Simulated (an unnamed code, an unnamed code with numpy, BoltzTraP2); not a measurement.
## BaTe: Seebeck coefficient, 300 K against p-type doping, fitted and tested on a withheld row

System: BaTe, 1 Ba and 1 Te in the cell, space group Pm-3m. Cell as run: a = 4.115, b = 4.115, c = 4.115 Å, angles 90.0, 90.0, 90.0°, 2 atoms. From the study “Band extrema and thermoelectric coefficients of BaTe”.

Method: DFT LDA, scalar-relativistic, plane waves, PAW (unnamed code). Settings shared by all rows: cutoff 420 eV. Semilocal functionals usually give gaps that are too small, and light masses that are too light along with them. Spin–orbit coupling is left out, which can shift and split bands of the heavier elements.

Boltzmann transport in rigid bands with a constant relaxation time, without phonon drag. Mean of the diagonal.

The table, with one value held back:

```
p-type doping (cm⁻³)  Seebeck coefficient, 300 K (μV/K)
            1.000e17                              656.4
            1.000e18                                  ?
            3.000e18                              364.9
            1.000e19                              264.8
            3.000e19                              179.8
            1.000e20                              102.9
            3.000e20                               57.3
            1.000e21                               41.5
```

Q: What Seebeck coefficient, 300 K should the row at p-type doping = 1.000e18 cm⁻³ hold? Fit a suitable law to the other rows.

**Law.** For a non-degenerate semiconductor the Seebeck coefficient moves by (k/e) ln 10 = 198 μV/K for each decade of carriers, a straight line in log10 n. Only rows with |S| over 200 μV/K (a picked bound, near the onset of degeneracy) and past any maximum of |S| are used. In symbols, S = c0 + c1 log10 n, with Seebeck coefficient, 300 K in μV/K.

**Fit.** Least squares on 3 rows: the means are 18.159 for log10 n and 428.7 for the value; the sums about the means are Sxx = 2.15169 and Sxy = -422.033. So c1 = Sxy/Sxx = -196.14 and c0 = 428.7 − c1 × 18.159 = 3990.41.

```
p-type doping (cm⁻³)  log10 n  computed     fit  computed − fit
            1.000e17       17     656.4  656.03            0.37
            3.000e18   18.477     364.9  366.33           -1.43
            1.000e19       19     264.8  263.75            1.05
```

The slope is -196 μV/K a decade, 99 % of the non-degenerate 198.

**Prediction.** At p-type doping = 1.000e18 cm⁻³, log10 n = 18, so the law predicts 459.89 μV/K. The computed value is 458.6 μV/K, 1.29 below the prediction (0.3 % of it). The row lies between fitted rows, so this is an interpolation.

Wall times in the study that this comes from, which may hold more runs than are used here (unnamed code, LDA, BaTe, 2 atoms, cutoff 420 eV), all on 2 threads of Arm Neoverse V1, shared host:

| run | k-mesh | dense mesh | runs | wall time |
| --- | --- | --- | --- | --- |
| SCF | 4×4×4 | – | 1 | 1.2 s |
| cell relaxation | 6×6×6 | – | 1 | 5.8 s |
| SCF | 6×6×6 | – | 1 | 11 s |
| cell relaxation | 10×10×10 | – | 2 | 5.6 to 7.8 s each |
| SCF | 10×10×10 | – | 1 | 3.1 s |
| SCF, dense-mesh levels and bands, from a saved state | 10×10×10 | 16×16×16 | 1 | 8.3 s |
| SCF and states at listed k-points, from a saved state | 10×10×10 | – | 1 | 9.1 s |

[Launcher and loader lines and one remark on files are left out of these logs.]

[Logs are printed without paths, hosts, clocks, repeated set-up lines and the standing remarks that a program may print on its own settings, such as how far it seeks lower states.]

[Hosts, paths, dates, database ids (printed as entryN), source tags and the programs' standing remarks are cut or masked in the printed files.]
